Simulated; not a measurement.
## EuAg2Ge2: which magnetic order is lowest

Does EuAg2Ge2 prefer parallel or opposed moments?

Method: LDA with U = 6 eV on Eu f; plane-wave spin-polarised DFT, collinear, default PAW files, self-consistent single point.

## 1. Set-up

It takes space group I4/mmm (No. 139, tetragonal). Conventional cell: a = 4.370 Å, b = 4.370 Å, c = 10.896 Å, α = 90.00°, β = 90.00°, γ = 90.00°. Nearest to Eu lie 8 Ge at 3.32 Å and 8 Ag at 3.49 Å. Ag has 4 Ge at 2.66 Å and 4 Ag at 3.09 Å and 4 Eu at 3.49 Å nearest. Nearest to Ge lie 1 Ge at 2.43 Å and 4 Ag at 2.66 Å and 4 Eu at 3.32 Å. Farther neighbours are not listed.

## 2. Order 1, typed as ferro +

The first start has every moment pointing the same way.

The input, input.yaml:

```yaml
crystal:
  lattice:
    - [-2.18497737, 2.18497737, 5.44799773]
    - [2.18497737, -2.18497737, 5.44799773]
    - [2.18497737, 2.18497737, -5.44799773]
  atoms:
    - { symbol: Eu, position: [0.0, 0.0, 0.0], spin: 7.0 }
    - { symbol: Ag, position: [0.75, 0.25, 0.5] }
    - { symbol: Ag, position: [0.25, 0.75, 0.5] }
    - { symbol: Ge, position: [0.38854814, 0.38854814, 0.0] }
    - { symbol: Ge, position: [0.61145186, 0.61145186, 0.0] }
magnetization:
  spin_polarized: true
kpoints:
  mp_grid: { grid: [12, 12, 12] }
hamiltonian:
  xc: lda
  hubbard:
    sites: [{ species: Eu, l: f, u_eff: 6.0 }]
    projectors: ortho-atomic
scf:
  occupations: { method: fermi_dirac, width: 0.1 }
  lower_state_search: "off"
checkpoint:
  write: ground.run
  compress: false
  write_wavefunctions: false
  write_every: 100000
```

Run with:

```
$ dft run input.yaml --threads 4 --pin off --max-ram 8192MiB --backend cpu --events-out ev --progress --plain --runs-dir out
```

Numbers of over 12 decimals in the logs are rounded to 6 here.

The log of the run:

```text
basis.fft_grid_basis auto: the FFT boxes are laid along the combinations [[1, 0, 1], [0, 1, 1], [0, 0, 1]] of the cell's own vectors, 4.370, 4.370 and 6.263 Å long. The dense box has 30×30×45 points. Along the cell's own vectors, as sized, it would have 45×45×45, 2.25 times as many. Of the 16 symmetry operations that the crystal satisfies within crystal.symmetry.tolerance (time reversal apart; of a slab, those that k [...]
Engine: dft, aarch64-unknown-linux-gnu
Pseudopotentials: kind: paw
Pseudopotential: Eu, paw, valence charge 17, recommended cutoff 420 eV (normal), Eu.paw
Pseudopotential: Ag, paw, valence charge 19, recommended cutoff 420 eV (normal), Ag.paw
Pseudopotential: Ge, paw, valence charge 14, recommended cutoff 420 eV (normal), Ge.paw
Functional definition: SPW92
  exchange = slater_x
  correlation = pw_c
Crystal: 5 atoms, lattice volume = 104.038 Å³
Basis set: ecut = 420 eV, 2083 PW (Γ), FFT grids on a1+a3, a2+a3, a3
Bands: 54, of which v1, the nominal top of the filled ones, is band 42 counted from 1 (41 counted from 0)
Symmetry: 16 space group operations
Space group: I4/mmm (ITA 139), of the structure as read, at distance tolerance 4.7e-5 Å
Magnetic group: BNS 139.531 (UNI 1191), of the structure as read, at distance tolerance 4.7e-5 Å
k-points: 163 of 1728
Non-local potential: Eu, projectors of the file, l = 0: 3, l = 1: 2, l = 2: 2, l = 3: 3
Non-local potential: Ag, projectors of the file, l = 0: 3, l = 1: 2, l = 2: 2, l = 3: 1
Non-local potential: Ge, projectors of the file, l = 0: 2, l = 1: 2, l = 2: 3, l = 3: 1
PAW form: soft (Blöchl's): semilocal exchange-correlation on the pseudo side does not see the compensation charge
PAW frozen core: Eu, regenerated for the run's functional, and the local potential with it (the file was generated under x = pbe(κ = 0.804, μ = 0.219515), c = pbe(β = 0.066725))
PAW frozen core: Ag, regenerated for the run's functional, and the local potential with it (the file was generated under x = pbe(κ = 0.804, μ = 0.219515), c = pbe(β = 0.066725))
PAW frozen core: Ge, regenerated for the run's functional, and the local potential with it (the file was generated under x = pbe(κ = 0.804, μ = 0.219515), c = pbe(β = 0.066725))
PAW one-centre angular grid: Eu, 590 points (default); XC on 64 Gauss nodes
PAW one-centre angular grid: Ag, 590 points (default); XC on 64 Gauss nodes
PAW one-centre angular grid: Ge, 590 points (default); XC on 64 Gauss nodes
Initial density: superposition of atomic densities (chi_scale 0.1, normalization cell)
Starting moments: Σ|m| = 7 μB on 1 of 5 sites
Initial wavefunctions: pseudopotential atomic-orbital guess
Functional: x = slater, c = lda
SCF iter   1: F=—  HF=-31916.064820 eV  |F-HF|=—  |Δ(HF+E_count)|=         —  Δρ=2.09e-1 (↑2.09e-1 ↓1.57e-1)  dr2=1.64e1  dr2_m=3.00e1  M=7.334 μB ∫|m|=7.529 μB  β_m=1.00  ethr=3.10e-3  ⟨swp⟩=6.0  Hψ=56884  notcnv=0  defer=17
preconditioner: auto → Kerker (q_TF=auto, 2.627 Å⁻¹)  [metal: Δε(μ)=0.004 eV  Ē_g=15.308 eV  σ=0.100 eV  W_gap=0.01  n_scr=32 (ndim 8)  ℏωp=29.4 eV  f_vac=0.000  D(μ)=1.82/eV (n_scr^D=10)]
spin=Collinear: Kerker preconditioning applied to the charge; magnetization (m = ρ↑ − ρ↓) channel mixes plain (no charge-response kernel on spin).
SCF iter   2: F=—  HF=-31907.560906 eV  |F-HF|=—  |Δ(HF+E_count)|=    8.50e0  Δρ=4.15e-2 (↑4.15e-2 ↓2.22e-2)  dr2=3.66e0  dr2_m=5.65e-1  M=7.112 μB ∫|m|=7.284 μB  β_m=1.00  ethr=3.10e-3  ⟨swp⟩=3.0  Hψ=41164  notcnv=0  defer=1514
SCF iter   3: F=—  HF=-31909.631908 eV  |F-HF|=—  |Δ(HF+E_count)|=    2.07e0  Δρ=1.24e-2 (↑1.24e-2 ↓8.39e-3)  dr2=5.97e-1  dr2_m=1.53e-2  M=7.053 μB ∫|m|=7.183 μB  β_m=1.00  ethr=3.10e-3  ⟨swp⟩=3.0  Hψ=29206  notcnv=0  defer=1517
SCF iter   4: F=—  HF=-31912.060071 eV  |F-HF|=—  |Δ(HF+E_count)|=    2.43e0  Δρ=1.19e-2 (↑1.19e-2 ↓6.61e-3)  dr2=2.75e-1  dr2_m=2.23e-2  M=7.010 μB ∫|m|=7.116 μB  β_m=0.30  ethr=7.19e-4  ⟨swp⟩=3.7  Hψ=34511  notcnv=0  defer=1516
SCF iter   5: F=—  HF=-31913.990042 eV  |F-HF|=—  |Δ(HF+E_count)|=    1.93e0  Δρ=3.93e-3 (↑2.17e-3 ↓3.93e-3)  dr2=2.82e-2  dr2_m=4.78e-3  M=7.031 μB ∫|m|=7.135 μB  β_m=1.00  ethr=3.32e-4  ⟨swp⟩=2.3  Hψ=30952  notcnv=0  defer=1455
SCF iter   6: F=—  HF=-31914.625985 eV  |F-HF|=—  |Δ(HF+E_count)|=   6.36e-1  Δρ=1.94e-3 (↑1.65e-3 ↓1.94e-3)  dr2=1.24e-2  dr2_m=3.61e-4  M=7.029 μB ∫|m|=7.128 μB  β_m=1.00  ethr=3.39e-5  ⟨swp⟩=2.2  Hψ=28993  notcnv=0  defer=1455
SCF iter   7: F=—  HF=-31914.883632 eV  |F-HF|=—  |Δ(HF+E_count)|=   2.58e-1  Δρ=4.56e-3 (↑4.56e-3 ↓8.54e-4)  dr2=1.81e-2  dr2_m=5.28e-3  M=7.010 μB ∫|m|=7.107 μB  β_m=0.30  ethr=1.49e-5  ⟨swp⟩=2.5  Hψ=31395  notcnv=0  defer=1455
SCF iter   8: F=—  HF=-31914.978052 eV  |F-HF|=—  |Δ(HF+E_count)|=   9.44e-2  Δρ=2.19e-3 (↑2.19e-3 ↓7.19e-4)  dr2=4.79e-3  dr2_m=1.34e-3  M=7.017 μB ∫|m|=7.113 μB  β_m=1.00  ethr=1.49e-5  ⟨swp⟩=2.0  Hψ=26186  notcnv=0  defer=1454
SCF iter   9: F=—  HF=-31915.033477 eV  |F-HF|=—  |Δ(HF+E_count)|=   5.54e-2  Δρ=4.43e-4 (↑2.89e-4 ↓4.43e-4)  dr2=2.96e-4  dr2_m=6.32e-5  M=7.021 μB ∫|m|=7.116 μB  β_m=1.00  ethr=5.77e-6  ⟨swp⟩=2.2  Hψ=27548  notcnv=0  defer=1454
SCF iter  10: F=—  HF=-31915.055617 eV  |F-HF|=—  |Δ(HF+E_count)|=   2.21e-2  Δρ=7.60e-4 (↑7.60e-4 ↓2.40e-4)  dr2=7.19e-4  dr2_m=8.39e-5  M=7.024 μB ∫|m|=7.119 μB  β_m=1.00  ethr=3.57e-7  ⟨swp⟩=2.5  Hψ=28523  notcnv=0  defer=1454
SCF iter  11: F=—  HF=-31915.067634 eV  |F-HF|=—  |Δ(HF+E_count)|=   1.20e-2  Δρ=1.86e-4 (↑1.86e-4 ↓1.67e-4)  dr2=7.51e-5  dr2_m=7.77e-6  M=7.022 μB ∫|m|=7.116 μB  β_m=0.30  ethr=3.57e-7  ⟨swp⟩=2.0  Hψ=27594  notcnv=0  defer=1454
Mixer restart at iter 11: flushing history
spin-set hold released at iteration 11 (settled: charge residual and site-moment steps within their bounds): the magnetisation degrees of freedom join the quasi-Newton model from the next iteration; the mixer history was flushed
SCF iter  12: F=—  HF=-31915.073377 eV  |F-HF|=—  |Δ(HF+E_count)|=   5.74e-3  Δρ=1.95e-4 (↑1.24e-4 ↓1.95e-4)  dr2=5.63e-5  dr2_m=9.99e-6  M=7.022 μB ∫|m|=7.116 μB  β_m=0.65  ethr=9.05e-8  ⟨swp⟩=2.0  Hψ=28544  notcnv=0  defer=1454
SCF iter  13: F=—  HF=-31915.079178 eV  |F-HF|=—  |Δ(HF+E_count)|=   5.80e-3  Δρ=2.30e-4 (↑2.30e-4 ↓9.77e-5)  dr2=1.23e-5  dr2_m=2.54e-5  M=7.022 μB ∫|m|=7.115 μB  β_m=0.72  ethr=6.79e-8  ⟨swp⟩=3.0  Hψ=29525  notcnv=0  defer=1454
SCF iter  14: F=—  HF=-31915.079179 eV  |F-HF|=—  |Δ(HF+E_count)|=   1.41e-6  Δρ=4.03e-5 (↑3.22e-5 ↓4.03e-5)  dr2=4.35e-6  dr2_m=3.57e-7  M=7.022 μB ∫|m|=7.115 μB  β_m=0.68  ethr=1.48e-8  ⟨swp⟩=2.2  Hψ=27103  notcnv=0  defer=1454
SCF iter  15: F=—  HF=-31915.079177 eV  |F-HF|=—  |Δ(HF+E_count)|=   1.51e-6  Δρ=2.48e-5 (↑2.48e-5 ↓1.26e-5)  dr2=1.93e-7  dr2_m=3.12e-7  M=7.022 μB ∫|m|=7.115 μB  β_m=0.80  ethr=5.24e-9  ⟨swp⟩=2.0  Hψ=26252  notcnv=0  defer=1454
iter 16 met the thresholds in force, and the SCF goes on: an eigenvalue changes by 0.83 meV, over its tolerance of 0.50 meV (output.eigenvalues, Limitations)
SCF iter  16: F=-31915.079178 eV  HF=-31915.079178 eV  |F-HF|=3.11e-9  |Δ(HF+E_count)|=   2.39e-7  Δρ=8.18e-6 (↑8.18e-6 ↓6.37e-6)  dr2=5.92e-8  dr2_m=4.02e-8  M=7.022 μB ∫|m|=7.115 μB  β_m=0.75  ethr=1.20e-10  ⟨swp⟩=11.8  Hψ=70127  notcnv=0
SCF iter  17: F=-31915.079178 eV  HF=-31915.079178 eV  |F-HF|=3.22e-9  |Δ(HF+E_count)|=   3.91e-8  Δρ=1.39e-6 (↑1.16e-6 ↓1.39e-6)  dr2=9.80e-9  dr2_m=7.46e-10  M=7.022 μB ∫|m|=7.115 μB  ethr=7.13e-11  ⟨swp⟩=1.2  Hψ=47096  notcnv=0
SCF 1 converged in 17 iterations: F = -31915.079178 eV  dr2 = 9.80e-9
  greatest PAW one-centre occupation: 1.003 electrons in one spin orbital (limit 2), on the Ag atom at site 2 (counted from 0), in its partial waves of l = 0
SCF converged after 17 iterations
an eigenvalue changed by more than its tolerance at an iteration that met the thresholds in force, so the SCF went on 1 time: the last check found none over its tolerance
Magnetization: 7.0219 μB (45.0110 up, 37.9890 down)
Absolute magnetization: 7.1146 μB (∫|ρ↑−ρ↓|, with the PAW one-centre terms)
Spin contamination: 0.0666 ħ² per cell (⟨S²⟩ above its minimum at these occupations)
Per-site moments (μB) at R_I (Å): [(6.917955, 1.369535), (-0.00536632, 1.095502), (-0.00536632, 1.095502), (-0.010282, 1.001863), (-0.010282, 1.001863)]
Free energy (F): -31915.079178 eV
Harris-Foulkes:  -31915.079178 eV  (|F-HF|=3.22e-9)
Internal energy: -31915.031228 eV  (E = F + TS)
E sigma→0 (E₀):  -31915.055203 eV
Entropy (-TS):   -0.047950 eV (-9.590 meV/atom)
Fermi energy:    12.888051 eV
--- Per-component energies (eV) ---
  E_band       = -796.888135
  E_kinetic    = 1628.716814
  E_local      = -11618.805380  (includes V_loc(G=0)·N_el)
  E_nonlocal   = 1500.431419
  E_hartree    = 5102.363933
  E_xc         = -693.902391
  E_vxc        = -802.599217  (∫ρ·V_xc dr)
  E_hubbard    = 0.198803  (on-site DFT+U / exact-exchange correction)
  E_vhub       = -20.450254  (the Hubbard potential's part of the band-sum identity)
  E_paw        = -17613.699591  (= ΣΔE_a)
  E_vpaw       = -1688.910956  (= ΣTr[D̂ρ^β])
  E_aug_tail   = 0.000958  (compensation charges beyond the density's cutoff)
  E_ewald      = -10226.736950
  E_core_change = 6.401156  (= ΣΔE_core)
  E_smearing   = -0.047950  (= −TS)
  E_closure    = 0.000000  (closes the sum)
  Σ components = -31915.079178   (vs F -31915.079178, Δ=0.00e0)
Occupation matrices written to <dir>
```

Wall time 52 s (4 threads of Arm Neoverse V1, shared host); peak memory 1.6 GiB; 3.3 min of CPU time.

Site moment by atom:

| atom | site moment (μB) |
| --- | --- |
| Eu1 | 6.92 |
| Ag2 | -0.01 |
| Ag3 | -0.01 |
| Ge4 | -0.01 |
| Ge5 | -0.01 |

The run ends ferromagnetic, with moments up to 6.92 μB.

## 3. Run 2 (antiferro q=(0,0,1/2) +−)

Wavevectors q are in fractions of the reciprocal vectors of the first cell as typed.

Opposed moments come next; the k mesh has the same density, so that energies compare.

This order needs a doubled cell of 10 atoms.

input.yaml, the sections that differ from step 2:

```yaml
crystal:
  lattice:
    - [-2.18497737, 2.18497737, 5.44799773]
    - [2.18497737, -2.18497737, 5.44799773]
    - [4.36995474, 4.36995474, -10.89599546]
  atoms:
    - { symbol: Eu, position: [0.0, 0.0, 0.0], spin: 7.0 }
    - { symbol: Eu, position: [0.0, 0.0, 0.5], spin: -7.0 }
    - { symbol: Ag, position: [0.75, 0.25, 0.25] }
    - { symbol: Ag, position: [0.75, 0.25, 0.75] }
    - { symbol: Ag, position: [0.25, 0.75, 0.25] }
    - { symbol: Ag, position: [0.25, 0.75, 0.75] }
    - { symbol: Ge, position: [0.38854814, 0.38854814, 0.0] }
    - { symbol: Ge, position: [0.38854814, 0.38854814, 0.5] }
    - { symbol: Ge, position: [0.61145186, 0.61145186, 0.0] }
    - { symbol: Ge, position: [0.61145186, 0.61145186, 0.5] }
kpoints:
  mp_grid: { grid: [12, 12, 6] }
# magnetization, hamiltonian, scf, checkpoint: as in step 2
```

The log of the run:

```text
[...]
Crystal: 10 atoms, lattice volume = 208.075 Å³
Basis set: ecut = 420 eV, 4113 PW (Γ)
Bands: 108, of which v1, the nominal top of the filled ones, is band 83 counted from 1 (82 counted from 0)
Symmetry: 8 space group operations
[...]
k-points: 154 of 864
[...]
Starting moments: Σ|m| = 14 μB on 2 of 10 sites
Starting magnetic order: antiferromagnet; a translation exchanges its spin sublattices: spin-degenerate at every k-point
[...]
SCF iter   1: F=—  HF=-63832.218849 eV  |F-HF|=—  |Δ(HF+E_count)|=         —  Δρ=1.85e-1 (↑1.85e-1 ↓1.85e-1)  dr2=3.30e1  dr2_m=6.01e1  M=0.000 μB ∫|m|=14.951 μB  β_m=1.00  ethr=3.10e-3  ⟨swp⟩=5.0  Hψ=51410  notcnv=0  defer=721
[...]
SCF iter  17: F=-63830.160839 eV  HF=-63830.160839 eV  |F-HF|=7.95e-9  |Δ(HF+E_count)|=   7.28e-8  Δρ=1.23e-6 (↑1.23e-6 ↓1.23e-6)  dr2=2.12e-8  dr2_m=1.23e-9  M=0.000 μB ∫|m|=14.204 μB  ethr=6.02e-11  ⟨swp⟩=12.9  Hψ=75987  notcnv=0
SCF 1 converged in 17 iterations: F = -63830.160839 eV  dr2 = 2.12e-8
[...]
SCF converged after 17 iterations
Magnetization: 0.0000 μB (83.0000 up, 83.0000 down)
Absolute magnetization: 14.2102 μB (∫|ρ↑−ρ↓|, with the PAW one-centre terms)
[...]
Per-site moments (μB) at R_I (Å): [(6.920756, 1.369535), (-6.920756, 1.369535), (-2.4413678942193756e-16, 1.095502), (-5.929577178097731e-17, 1.095502), (8.529441722310967e-17, 1.095502), (-3.7599974239519455e-16, 1.095502), (0.00246502, 1.001863), (-0.00246502, 1.001863), (0.00246502, 1.001863), (-0.00246502, 1.001863)]
Free energy (F): -63830.160839 eV
[...]
Internal energy: -63830.065384 eV  (E = F + TS)
E sigma→0 (E₀):  -63830.113112 eV
Entropy (-TS):   -0.095455 eV (-9.546 meV/atom)
Fermi energy:    12.889068 eV
[...]
Occupation matrices written to <dir>
```

It took 99 s on 4 threads; peak memory 4.7 GiB; 6.5 min of CPU time.

Site moment by atom:

| atom | site moment (μB) |
| --- | --- |
| Eu1 | 6.92 |
| Eu2 | -6.92 |
| Ag3 | 0.00 |
| Ag4 | 0.00 |
| Ag5 | 0.00 |
| Ag6 | 0.00 |
| Ge7 | 0.00 |
| Ge8 | 0.00 |
| Ge9 | 0.00 |
| Ge10 | 0.00 |

The run ends antiferromagnetic, with moments up to 6.92 μB, 0.248 meV an atom below the first run in free energy.

## 4. Start 3: antiferro q=(1/2,1/2,1/2) +−

A self-consistent run from these starting moments shows which magnetic state they lead to.

This order needs a doubled cell of 10 atoms.

This run holds the same structure in another cell (a 6.263 → 12.527 Å, b 6.263 → 10.896 Å, c 12.527 → 4.370 Å, α 139.2 → 90.0°, β 139.2 → 69.6°, γ 59.1 → 29.6°).

input.yaml, the sections that differ from step 3:

```yaml
crystal:
  lattice:
    - [-4.36995474, 4.36995474, 10.89599546]
    - [0.0, 0.0, 10.89599546]
    - [0.0, 4.36995474, 0.0]
  atoms:
    - { symbol: Eu, position: [0.0, 0.0, 0.0], spin: 7.0 }
    - { symbol: Eu, position: [0.5, 0.0, 0.0], spin: -7.0 }
    - { symbol: Ag, position: [0.0, 0.25, 0.5] }
    - { symbol: Ag, position: [0.5, 0.25, 0.5] }
    - { symbol: Ag, position: [0.5, 0.75, 0.5] }
    - { symbol: Ag, position: [0.0, 0.75, 0.5] }
    - { symbol: Ge, position: [0.0, 0.38854814, 0.0] }
    - { symbol: Ge, position: [0.5, 0.38854814, 0.0] }
    - { symbol: Ge, position: [0.0, 0.61145186, 0.0] }
    - { symbol: Ge, position: [0.5, 0.61145186, 0.0] }
kpoints:
  mp_grid: { grid: [6, 12, 12] }
# magnetization, hamiltonian, scf, checkpoint: as in step 3
```

The log of the run:

```text
[...]
Crystal: 10 atoms, lattice volume = 208.075 Å³
Basis set: ecut = 420 eV, 4117 PW (Γ)
Bands: 108, of which v1, the nominal top of the filled ones, is band 83 counted from 1 (82 counted from 0)
[... 1 set-up line left out ...]
[...]
k-points: 100 of 864
[...]
Starting moments: Σ|m| = 14 μB on 2 of 10 sites
[...]
Free energy (F): -63830.159936 eV
[...]
Internal energy: -63830.064227 eV  (E = F + TS)
E sigma→0 (E₀):  -63830.112082 eV
Entropy (-TS):   -0.095709 eV (-9.571 meV/atom)
Fermi energy:    12.887359 eV
[...]
Occupation matrices written to <dir>
[key lines of the parts left out:]
SCF converged after 17 iterations
Magnetization: 0.0000 μB (83.0000 up, 83.0000 down)
```

Elapsed: 80 s, on 4 threads; peak memory 3.4 GiB.

Site moment by atom:

| atom | site moment (μB) |
| --- | --- |
| Eu1 | 6.92 |
| Eu2 | -6.92 |
| Ag3 | 0.00 |
| Ag4 | 0.00 |
| Ag5 | 0.00 |
| Ag6 | 0.00 |
| Ge7 | 0.01 |
| Ge8 | -0.01 |
| Ge9 | 0.01 |
| Ge10 | -0.01 |

The run ends antiferromagnetic, with moments up to 6.92 μB, 0.158 meV an atom below the first run in free energy.

## 5. Start 4: antiferro q=(0,1/2,0) +−

A self-consistent run from these starting moments shows which magnetic state they lead to.

The cell is doubled to 10 atoms to hold this order.

This run holds the same structure in another cell (a 12.527 → 6.263 Å, b 10.896 → 12.527 Å, c 4.370 → 6.263 Å, α 90.0 → 139.2°, β 69.6 → 139.2°, γ 29.6 → 59.1°).

input.yaml, the sections that differ from step 4:

```yaml
crystal:
  lattice:
    - [-2.18497737, 2.18497737, 5.44799773]
    - [4.36995474, -4.36995474, 10.89599546]
    - [2.18497737, 2.18497737, -5.44799773]
  atoms:
    - { symbol: Eu, position: [0.0, 0.0, 0.0], spin: 7.0 }
    - { symbol: Eu, position: [0.0, 0.5, 0.0], spin: -7.0 }
    - { symbol: Ag, position: [0.75, 0.125, 0.5] }
    - { symbol: Ag, position: [0.75, 0.625, 0.5] }
    - { symbol: Ag, position: [0.25, 0.375, 0.5] }
    - { symbol: Ag, position: [0.25, 0.875, 0.5] }
    - { symbol: Ge, position: [0.38854814, 0.19427407, 0.0] }
    - { symbol: Ge, position: [0.38854814, 0.69427407, 0.0] }
    - { symbol: Ge, position: [0.61145186, 0.30572593, 0.0] }
    - { symbol: Ge, position: [0.61145186, 0.80572593, 0.0] }
kpoints:
  mp_grid: { grid: [12, 6, 12] }
# magnetization, hamiltonian, scf, checkpoint: as in step 4
```

The log of the run:

```text
[...]
Crystal: 10 atoms, lattice volume = 208.075 Å³
Basis set: ecut = 420 eV, 4117 PW (Γ), FFT grids on a1+a3, a2+2a3, a3
Bands: 108, of which v1, the nominal top of the filled ones, is band 83 counted from 1 (82 counted from 0)
Symmetry: 4 space group operations
[...]
k-points: 242 of 864
[...]
Starting moments: Σ|m| = 14 μB on 2 of 10 sites
[...]
Free energy (F): -63830.167689 eV
[...]
Internal energy: -63830.072291 eV  (E = F + TS)
E sigma→0 (E₀):  -63830.119990 eV
Entropy (-TS):   -0.095398 eV (-9.540 meV/atom)
Fermi energy:    12.889047 eV
[...]
Occupation matrices written to <dir>
[key lines of the parts left out:]
SCF converged after 17 iterations
Magnetization: 0.0000 μB (83.0000 up, 83.0000 down)
```

Wall time 2.9 min (4 threads); peak memory 6.4 GiB; 12 min of CPU time.

The run ends antiferromagnetic, with moments up to 6.93 μB, 0.933 meV an atom below the first run in free energy.

## 6. The states side by side

Lowest of the starts tried; no proof of the ground state. Ranking, by row:

| typed order | final state | order kept | energy over the lowest (meV an atom) | energy (meV a magnetic atom) | largest moment (μB) | net moment (μB a cell) | atoms |
| --- | --- | --- | --- | --- | --- | --- | --- |
| antiferro q=(0,1/2,0) +- | antiferromagnetic | yes | 0 | 0 | 6.928 | 0 | 10 |
| antiferro q=(0,0,1/2) +- | antiferromagnetic | yes | 0.685 | 3.425 | 6.921 | 0 | 10 |
| antiferro q=(1/2,1/2,1/2) +- | antiferromagnetic | yes | 0.775 | 3.877 | 6.919 | 0 | 10 |
| ferro + | ferromagnetic | yes | 0.933 | 4.667 | 6.918 | 7.022 | 5 |

## 7. What came out

```json
{
 "lowest state found": "antiferromagnetic (typed antiferro q=(0,1/2,0) +−)",
 "largest site moment in that state": "6.93 μB",
 "net moment a cell in that state": "0 μB",
 "next state": "antiferromagnetic, 3.42 meV a magnetic atom higher"
}
```

Of the runs that finished, the antiferromagnetic state from the start «antiferro q=(0,1/2,0) +−» lies lowest, with moments up to 6.93 μB, 3.4 meV a magnetic atom below the next, another antiferromagnetic state. The moments on Eu change by no more than 1 % between the orders, so they keep their size.

To bear in mind: Only free energies at a smearing of 0.1 eV are compared; with states at the Fermi level the differences shift at zero width. Only the starts of this study were tried; further patterns, canted and longer-period orders are not in the ranking. The cell is a computed entry of a database, at its computed volume; whether it is the phase that this substance takes at low temperature was not checked, so the results belong to this structure alone. The program's own search for lower states was off in the run that this rests on. The 4f shell is half filled, so it carries no orbital moment to first order.

[Logs and program files are shortened in this print: banners, set-up blocks, solver, clock and traceback lines can be left out without a mark of their own.]

[Logs are printed without paths, hosts, clocks, repeated set-up lines and the standing remarks that a program may print on its own settings, such as how far it seeks lower states.]

[Hosts, paths, dates, database ids (printed as entryN), source tags and the programs' standing remarks are cut or masked in the printed files.]

[Where a cell is said to come from a database of computed structures, the database is the Materials Project.]
